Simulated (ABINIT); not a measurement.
# SbSI (Pna2_1): changed settings of a GW run in ABINIT

A base run on SbSI (Pna2_1), then changed inputs.

Method: LDA and many-body steps on it, plane waves, in ABINIT 10.8.3.

## 1. The structure

Symmetry: Pna2_1, No. 33, orthorhombic system. The conventional cell has a = 9.151 Å, b = 10.703 Å, c = 4.143 Å, α = 90.00°, β = 90.00°, γ = 90.00°. Sb has 3 S at 2.49 to 2.78 Å and 2 I at 3.07 to 3.18 Å nearest. S has 3 Sb at 2.49 to 2.78 Å nearest. Nearest to I lie 2 Sb at 3.07 to 3.18 Å. Farther neighbours and most contacts between anions are not listed.

As a file:

```cif
data_structure
_symmetry_space_group_name_H-M 'P 1'
_symmetry_Int_Tables_number 1
_cell_length_a 9.1505
_cell_length_b 10.7029
_cell_length_c 4.1432
_cell_angle_alpha 90.000
_cell_angle_beta 90.000
_cell_angle_gamma 90.000
_cell_volume 405.78
loop_
_atom_site_label
_atom_site_type_symbol
_atom_site_fract_x
_atom_site_fract_y
_atom_site_fract_z
_atom_site_occupancy
Sb1 Sb 0.60438 0.37782 0.28102 1
Sb2 Sb 0.39562 0.62218 0.78102 1
Sb3 Sb 0.89562 0.87782 0.78102 1
Sb4 Sb 0.10438 0.12218 0.28102 1
S5 S 0.35002 0.45980 0.26733 1
S6 S 0.64998 0.54020 0.76733 1
S7 S 0.14998 0.95980 0.76733 1
S8 S 0.85002 0.04020 0.26733 1
I9 I 0.00985 0.68223 0.26096 1
I10 I 0.99015 0.31777 0.76096 1
I11 I 0.49015 0.18223 0.76096 1
I12 I 0.50985 0.81777 0.26096 1
```

The cell and positions are those that the Materials Project relaxed with its own functionals (PBE, PBE+U or r2SCAN), kept fixed. Spin-orbit coupling is left out unless a step names it.

## 2. Screening, 1×1×2 mesh, 228 bands, screening to 87.1 eV

This step: ABINIT 10.8.3; RPA screening on LDA, plane waves, norm-conserving pseudopotentials.

The RPA dielectric matrix is built and inverted for each q.

Input file run.abi:

```
acell 3*1.0 Angstrom
rprim 
  9.150549000000 0.000000000000 0.000000000000
  0.000000000000 10.702902000000 0.000000000000
  0.000000000000 0.000000000000 4.143220000000
ntypat 3
znucl 51 16 53
natom 12
typat 1 1 1 1 2 2 2 2 3 3 3 3
xred 
  0.604376000000 0.377816000000 0.281016000000
  0.395624000000 0.622184000000 0.781016000000
  0.895624000000 0.877816000000 0.781016000000
  0.104376000000 0.122184000000 0.281016000000
  0.350023000000 0.459803000000 0.267326000000
  0.649977000000 0.540197000000 0.767326000000
  0.149977000000 0.959803000000 0.767326000000
  0.850023000000 0.040197000000 0.267326000000
  0.009848000000 0.682230000000 0.260958000000
  0.990152000000 0.317770000000 0.760958000000
  0.490152000000 0.182230000000 0.760958000000
  0.509848000000 0.817770000000 0.260958000000
pp_dirpath "pseudos"
pseudos "Sb.upf, S.upf, I.upf"
ecut 40
ngkpt 1 1 2
nshiftk 1
shiftk 0 0 0
kptopt 1
chksymbreak 0
istwfk *1
occopt 1
irdwfk 1
optdriver 3
nband 228
ecuteps 3.2
inclvkb 2
awtr 1
symchi 1
indata_prefix "in"
outdata_prefix "out"
tmpdata_prefix "tmp"
```

The run is started by

```
OMP_NUM_THREADS=1 mpirun -n 4 abinit run.abi > log
```

The log of the run:

```text
.Version 10.8.3 of ABINIT. v10.8.2 released Aug 2026.

 Symmetries : space group Pn a 2_1 (# 33); Bravais oP (primitive ortho.)
[... echo of the input left out ...]
== DATASET  1 ==================================================================
-   mpi_nproc: 4, omp_nthreads: 1 (-1 if OMP is not activated)

--- !DatasetInfo
iteration_state: {dtset: 1, }
dimensions: {natom: 12, nkpt: 2, mband: 228, nsppol: 1, nspinor: 1, nspden: 1, mpw: 33090, }
cutoff_energies: {ecut:  40.0, pawecutdg:  -1.0, }
electrons: {nelect:   1.84000000E+02, charge:   0.00000000E+00, occopt:   1.00000000E+00, tsmear:   1.00000000E-02, }

 SCREENING: Calculation of the susceptibility and dielectric matrices

 Based on a program developped by R.W. Godby, V. Olevano, G. Onida, and L. Reining.
 Incorporated in ABINIT by V. Olevano, G.-M. Rignanese, and M. Torrent.
.Using double precision arithmetic ; gwpc =  8

[... cell and pseudopotentials left out ...]
--------------------------------------------------------------------------------

 ==== K-mesh for the wavefunctions ====
 Number of points in the irreducible wedge :     2
[... list of points left out ...]
 Together with  4 symmetry operations and time-reversal symmetry
 yields     2 points in the full Brillouin Zone.

 ==== Q-mesh for the screening function ====
 Number of points in the irreducible wedge :     2
[... list of points left out ...]
 Together with  4 symmetry operations and time-reversal symmetry
 yields     2 points in the full Brillouin Zone.

 setmesh: FFT mesh size selected  =    72x   80x   32
          total number of points  =       184320

 vcoul_init : cutoff-mode = AUXILIARY_FUNCTION
 q-points for optical limit:   1
     1)      0.000010    0.000020    0.000030

- screening: taking advantage of time-reversal symmetry
- Maximum band index for partially occupied states nbvw = 92
- Remaining bands to be divided among processors   nbcw = 136
- Number of bands treated by each node ~34

 Number of electrons calculated from density =  184.0000; Expected =  184.0000
 average of density, n =  0.067195
 r_s =    1.5259
 omega_plasma =   25.0048 [eV]

 calculating chi0 at frequencies [eV] :
  1    0.000000E+00    0.000000E+00
  2    0.000000E+00    2.500477E+01

--------------------------------------------------------------------------------
  q-point number  1        q = ( 0.000000, 0.000000, 0.000000) [r.l.u.]
--------------------------------------------------------------------------------
[... chi0 elements left out ...]
 For q-point:  0.000010 0.000020 0.000030
  dielectric constant =  10.1252
  dielectric constant without local fields =  11.8602

  Average fulfillment of the sum rule on Im[epsilon] for q-point    1 :     35.34  [%]
[... wings left out ...]
  q-point number  2        q = ( 0.000000, 0.000000, 0.500000) [r.l.u.]
--------------------------------------------------------------------------------
[... chi0 elements left out ...]
  Average fulfillment of the sum rule on Im[epsilon] for q-point    2 :     34.34  [%]

== END DATASET(S) ==============================================================
================================================================================

 -outvars: echo values of variables after computation  --------
           etotal      0.0000000000E+00
            nband         228
             nkpt           2
          spgroup          33
 [... the other variables as echoed above ...]

 Calculation completed.
```

Wall time 6.7 min (4 MPI ranks of Arm Neoverse V1, shared host); peak memory 5.5 GiB.

This step gave:

```
ε∞ with local fields, on this mesh, along the program's q direction : 10.13
the same without local fields                                       : 11.86
plasma frequency                                                    : 25.00 eV
plane waves in the screening matrix                                 : 759
```

Local fields lower ε∞ by 15 %. On a Γ-centred mesh this coarse the value itself is usually too large, while a short band sum pulls it down.

## 3. Base

The self-energy is evaluated for the states that the input lists, and the levels follow from it, in one-shot runs by the linearised quasiparticle equation.

This step: G0W0 on LDA, plane waves, norm-conserving pseudopotentials.

run.abi: that of step 2 with these lines changed.

```diff
@@ -33,8 +33,15 @@
 irdwfk 1
-optdriver 3
+optdriver 4
 nband 228
+gwcalctyp 0
+ecutsigx 40
+symsigma 1
+nkptgw 1
+kptgw 
+  0.0000000000 0.0000000000 0.0000000000
+bdgw 
+  91 94
 ecuteps 3.2
-inclvkb 2
-awtr 1
-symchi 1
+irdscr 1
+ppmodel 1
 indata_prefix "in"
```

The log of the run:

```text
.Version 10.8.3 of ABINIT. v10.8.2 released Aug 2026.

 Symmetries : space group Pn a 2_1 (# 33); Bravais oP (primitive ortho.)
[... echo of the input left out ...]
== DATASET  1 ==================================================================
-   mpi_nproc: 4, omp_nthreads: 1 (-1 if OMP is not activated)

--- !DatasetInfo
iteration_state: {dtset: 1, }
dimensions: {natom: 12, nkpt: 2, mband: 228, nsppol: 1, nspinor: 1, nspden: 1, mpw: 33090, }
cutoff_energies: {ecut:  40.0, pawecutdg:  -1.0, }
electrons: {nelect:   1.84000000E+02, charge:   0.00000000E+00, occopt:   1.00000000E+00, tsmear:   1.00000000E-02, }

 SIGMA: Calculation of the GW corrections

 Based on a program developped by R.W. Godby, V. Olevano, G. Onida, and L. Reining.
 Incorporated in ABINIT by V. Olevano, G.-M. Rignanese, and M. Torrent.
.Using double precision arithmetic ; gwpc =  8

[... cell and pseudopotentials left out ...]
--------------------------------------------------------------------------------

 ==== K-mesh for the wavefunctions ====
 Number of points in the irreducible wedge :     2
[... list of points left out ...]
 Together with  4 symmetry operations and time-reversal symmetry
 yields     2 points in the full Brillouin Zone.

 ==== Q-mesh for screening function ====
 Number of points in the irreducible wedge :     2
[... list of points left out ...]
 Together with  4 symmetry operations and time-reversal symmetry
 yields     2 points in the full Brillouin Zone.

 vcoul_init : cutoff-mode = AUXILIARY_FUNCTION
 q-points for optical limit:   1
     1)      0.000010    0.000020    0.000030
 setmesh: FFT mesh size selected  =   108x  120x   48
          total number of points  =       622080

 Number of electrons calculated from density =  184.0000; Expected =  184.0000
 average of density, n =  0.067195
 r_s =    1.5259
 omega_plasma =   25.0048 [eV]

 === KS Band Gaps ===
  >>>> For spin  1
   Minimum direct gap =   1.9766 [eV], located at k-point      :   0.0000  0.0000  0.0000
   Fundamental gap    =   1.9766 [eV], Top of valence bands at :   0.0000  0.0000  0.0000
                                       Bottom of conduction at :   0.0000  0.0000  0.0000
 SIGMA fundamental parameters:
 PLASMON POLE MODEL  1
 number of plane-waves for SigmaX                33023
 number of plane-waves for SigmaC and W            759
 number of plane-waves for wavefunctions         33023
 number of bands                                   228
 number of independent spin polarizations            1
 number of spinorial components                      1
 number of k-points in IBZ                           2
 number of q-points in IBZ                           2
 number of symmetry operations                       4
 number of k-points in BZ                            2
 number of q-points in BZ                            2
 number of frequencies for dSigma/dE                 9
 frequency step for dSigma/dE [eV]                0.25
 number of omega for Sigma on real axis              0
 max omega for Sigma on real axis  [eV]           0.00
 zcut for avoiding poles [eV]                     0.10

 EPSILON^-1 parameters (SCR file):
 dimension of the eps^-1 matrix on file            759
 dimension of the eps^-1 matrix used               759
 number of plane-waves for wavefunctions         33023
 number of bands                                   228
 number of q-points in IBZ                           2
 number of frequencies                               2
 number of real frequencies                          1
 number of imag frequencies                          1

 matrix elements of self-energy operator (all in [eV])

 Perturbative Calculation

--- !SelfEnergy_ee
iteration_state: {dtset: 1, }
kpoint     : [   0.000,    0.000,    0.000, ]
spin       : 1
KS_gap     :    1.977
QP_gap     :    2.979
Delta_QP_KS:    1.003
data: !SigmaeeData |
     Band     E0 <VxcDFT>   SigX SigC(E0)      Z dSigC/dE  Sig(E)    E-E0       E
       91   2.245 -12.661 -16.008   2.939   0.762  -0.313 -12.972  -0.311   1.935
       92   2.417 -12.911 -16.033   2.857   0.759  -0.318 -13.112  -0.201   2.217
       93   4.394 -11.950  -7.931  -2.985   0.775  -0.290 -11.148   0.802   5.196
       94   4.419 -12.246  -8.580  -2.752   0.779  -0.283 -11.534   0.712   5.131

== END DATASET(S) ==============================================================
================================================================================

 -outvars: echo values of variables after computation  --------
           etotal      0.0000000000E+00
            nband         228
             nkpt           2
          spgroup          33
 [... the other variables as echoed above ...]

 Calculation completed.
```

Elapsed: 21 s, on 4 MPI ranks; peak memory 2.6 GiB.

This step gave:

```
G0W0 gap on the points computed              : 2.914 eV
starting gap on the mesh                     : 1.977 eV
k of the valence top                         : 0, 0, 0
k of the conduction bottom                   : 0, 0, 0
Z at the valence top                         : 0.759
Z at the conduction bottom                   : 0.779
least direct G0W0 gap on the computed points : 2.914 eV
```

The gap on the mesh goes from 1.98 eV to 2.91 eV, a correction of +0.94 eV.

## 4. No symmetry in the self-energy

run.abi: that of step 3 with these lines changed.

```diff
@@ -37,3 +37,3 @@
 ecutsigx 40
-symsigma 1
+symsigma 0
 nkptgw 1
```

The log of the run:

```text
.Version 10.8.3 of ABINIT. v10.8.2 released Aug 2026.

 Symmetries : space group Pn a 2_1 (# 33); Bravais oP (primitive ortho.)
[... echo of the input left out ...]
== DATASET  1 ==================================================================
-   mpi_nproc: 4, omp_nthreads: 1 (-1 if OMP is not activated)

--- !DatasetInfo
iteration_state: {dtset: 1, }
dimensions: {natom: 12, nkpt: 2, mband: 228, nsppol: 1, nspinor: 1, nspden: 1, mpw: 33090, }
cutoff_energies: {ecut:  40.0, pawecutdg:  -1.0, }
electrons: {nelect:   1.84000000E+02, charge:   0.00000000E+00, occopt:   1.00000000E+00, tsmear:   1.00000000E-02, }

 SIGMA: Calculation of the GW corrections

 Based on a program developped by R.W. Godby, V. Olevano, G. Onida, and L. Reining.
 Incorporated in ABINIT by V. Olevano, G.-M. Rignanese, and M. Torrent.
.Using double precision arithmetic ; gwpc =  8

[... cell and pseudopotentials left out ...]
--------------------------------------------------------------------------------

 ==== K-mesh for the wavefunctions ====
 Number of points in the irreducible wedge :     2
[... list of points left out ...]
 Together with  4 symmetry operations and time-reversal symmetry
 yields     2 points in the full Brillouin Zone.

 ==== Q-mesh for screening function ====
 Number of points in the irreducible wedge :     2
[... list of points left out ...]
 Together with  4 symmetry operations and time-reversal symmetry
 yields     2 points in the full Brillouin Zone.

 vcoul_init : cutoff-mode = AUXILIARY_FUNCTION
 q-points for optical limit:   1
     1)      0.000010    0.000020    0.000030
 setmesh: FFT mesh size selected  =   108x  120x   48
          total number of points  =       622080

 Number of electrons calculated from density =  184.0000; Expected =  184.0000
[...]
number of k-points in IBZ                           2
 number of q-points in IBZ                           2
 number of symmetry operations                       4
 number of k-points in BZ                            2
 number of q-points in BZ                            2
 number of frequencies for dSigma/dE                 9
 frequency step for dSigma/dE [eV]                0.25
 number of omega for Sigma on real axis              0
 max omega for Sigma on real axis  [eV]           0.00
 zcut for avoiding poles [eV]                     0.10

 EPSILON^-1 parameters (SCR file):
 dimension of the eps^-1 matrix on file            759
 dimension of the eps^-1 matrix used               759
 number of plane-waves for wavefunctions         33023
 number of bands                                   228
 number of q-points in IBZ                           2
 number of frequencies                               2
 number of real frequencies                          1
 number of imag frequencies                          1

 matrix elements of self-energy operator (all in [eV])

 Perturbative Calculation

--- !SelfEnergy_ee
iteration_state: {dtset: 1, }
kpoint     : [   0.000,    0.000,    0.000, ]
spin       : 1
KS_gap     :    1.977
QP_gap     :    2.979
Delta_QP_KS:    1.003
data: !SigmaeeData |
     Band     E0 <VxcDFT>   SigX SigC(E0)      Z dSigC/dE  Sig(E)    E-E0       E
       91   2.245 -12.661 -16.008   2.939   0.762  -0.313 -12.972  -0.311   1.935
       92   2.417 -12.911 -16.033   2.857   0.759  -0.318 -13.112  -0.201   2.217
       93   4.394 -11.950  -7.931  -2.985   0.775  -0.290 -11.148   0.802   5.196
       94   4.419 -12.246  -8.580  -2.752   0.779  -0.283 -11.534   0.712   5.131

== END DATASET(S) ==============================================================
================================================================================

 -outvars: echo values of variables after computation  --------
           etotal      0.0000000000E+00
            nband         228
             nkpt           2
          spgroup          33
 [... the other variables as echoed above ...]

 Calculation completed.
```

Run time: 21 s. Hardware: 4 MPI ranks; peak memory 2.6 GiB; 84 s of CPU time.

Numbers from this step:

```yaml
g0w0_gap_on_the_points_computed: 2.914 eV
starting_gap_on_the_mesh: 1.977 eV
k_of_the_valence_top: 0, 0, 0
k_of_the_conduction_bottom: 0, 0, 0
z_at_the_valence_top: 0.759
z_at_the_conduction_bottom: 0.779
least_direct_g0w0_gap_on_the_computed_points: 2.914 eV
```

Against G0W0 in ABINIT (1×1×2 mesh, 228 bands, screening to 87.1 eV, Godby-Needs plasmon pole), the gap moves by +0.000 eV.

## 5. Exchange cutoff

run.abi: that of step 4 with these lines changed.

```diff
@@ -36,4 +36,4 @@
 gwcalctyp 0
-ecutsigx 40
-symsigma 0
+ecutsigx 6
+symsigma 1
 nkptgw 1
```

The log of the run:

```text
.Version 10.8.3 of ABINIT. v10.8.2 released Aug 2026.

 Symmetries : space group Pn a 2_1 (# 33); Bravais oP (primitive ortho.)
[... echo of the input left out ...]
== DATASET  1 ==================================================================
-   mpi_nproc: 4, omp_nthreads: 1 (-1 if OMP is not activated)

--- !DatasetInfo
iteration_state: {dtset: 1, }
dimensions: {natom: 12, nkpt: 2, mband: 228, nsppol: 1, nspinor: 1, nspden: 1, mpw: 33090, }
cutoff_energies: {ecut:  40.0, pawecutdg:  -1.0, }
electrons: {nelect:   1.84000000E+02, charge:   0.00000000E+00, occopt:   1.00000000E+00, tsmear:   1.00000000E-02, }

 SIGMA: Calculation of the GW corrections

 Based on a program developped by R.W. Godby, V. Olevano, G. Onida, and L. Reining.
 Incorporated in ABINIT by V. Olevano, G.-M. Rignanese, and M. Torrent.
.Using double precision arithmetic ; gwpc =  8

[... cell and pseudopotentials left out ...]
--------------------------------------------------------------------------------

 ==== K-mesh for the wavefunctions ====
 Number of points in the irreducible wedge :     2
[... list of points left out ...]
 Together with  4 symmetry operations and time-reversal symmetry
 yields     2 points in the full Brillouin Zone.

 ==== Q-mesh for screening function ====
 Number of points in the irreducible wedge :     2
[... list of points left out ...]
 Together with  4 symmetry operations and time-reversal symmetry
 yields     2 points in the full Brillouin Zone.

 vcoul_init : cutoff-mode = AUXILIARY_FUNCTION
 q-points for optical limit:   1
     1)      0.000010    0.000020    0.000030
 setmesh: FFT mesh size selected  =    72x   80x   32
          total number of points  =       184320

 Number of electrons calculated from density =  184.0000; Expected =  184.0000
[...]
number of k-points in IBZ                           2
 number of q-points in IBZ                           2
 number of symmetry operations                       4
 number of k-points in BZ                            2
 number of q-points in BZ                            2
 number of frequencies for dSigma/dE                 9
 frequency step for dSigma/dE [eV]                0.25
 number of omega for Sigma on real axis              0
 max omega for Sigma on real axis  [eV]           0.00
 zcut for avoiding poles [eV]                     0.10

 EPSILON^-1 parameters (SCR file):
 dimension of the eps^-1 matrix on file            759
 dimension of the eps^-1 matrix used               759
 number of plane-waves for wavefunctions         33023
 number of bands                                   228
 number of q-points in IBZ                           2
 number of frequencies                               2
 number of real frequencies                          1
 number of imag frequencies                          1

 matrix elements of self-energy operator (all in [eV])

 Perturbative Calculation

--- !SelfEnergy_ee
iteration_state: {dtset: 1, }
kpoint     : [   0.000,    0.000,    0.000, ]
spin       : 1
KS_gap     :    1.977
QP_gap     :    3.176
Delta_QP_KS:    1.199
data: !SigmaeeData |
     Band     E0 <VxcDFT>   SigX SigC(E0)      Z dSigC/dE  Sig(E)    E-E0       E
       91   2.245 -12.661 -15.716   2.939   0.762  -0.313 -12.749  -0.088   2.157
       92   2.417 -12.911 -15.742   2.857   0.759  -0.318 -12.891   0.020   2.438
       93   4.394 -11.950  -7.393  -2.985   0.775  -0.290 -10.731   1.219   5.613
       94   4.419 -12.246  -7.995  -2.752   0.779  -0.283 -11.078   1.168   5.587

== END DATASET(S) ==============================================================
================================================================================

 -outvars: echo values of variables after computation  --------
           etotal      0.0000000000E+00
            nband         228
             nkpt           2
          spgroup          33
 [... the other variables as echoed above ...]

 Calculation completed.
```

Wall time 20 s (4 MPI ranks); peak memory 2.6 GiB; 78 s of CPU time.

This step gave:

| Property | Result |
| --- | --- |
| G0W0 gap on the points computed | 3.149 eV |
| starting gap on the mesh | 1.977 eV |
| k of the valence top | 0, 0, 0 |
| k of the conduction bottom | 0, 0, 0 |
| Z at the valence top | 0.759 |
| Z at the conduction bottom | 0.779 |
| least direct G0W0 gap on the computed points | 3.149 eV |

(Part 1 of 2 ends here.)

[Paths, hosts, dates, memory and timing lines, banners, echoed tables and standing remarks are left out of the program output.]

[Logs are printed without paths, hosts, clocks, repeated set-up lines and the standing remarks that a program may print on its own settings, such as how far it seeks lower states.]

[Runs of the session that timed out or met a known fault of the program may be left out.]

[Hosts, paths, dates, database ids (printed as entryN), source tags and the programs' standing remarks are cut or masked in the printed files.]

[G0W0 gaps are taken among the corrected bands and points alone; a level outside them can change the order at an edge.]

[Where the unnamed code stands beside ABINIT at settings called matched, ABINIT's density can come from a denser mesh and the files from another edition; pairs whose starting gaps differed by over 0.03 eV were left out, so agreement reads better than it is.]
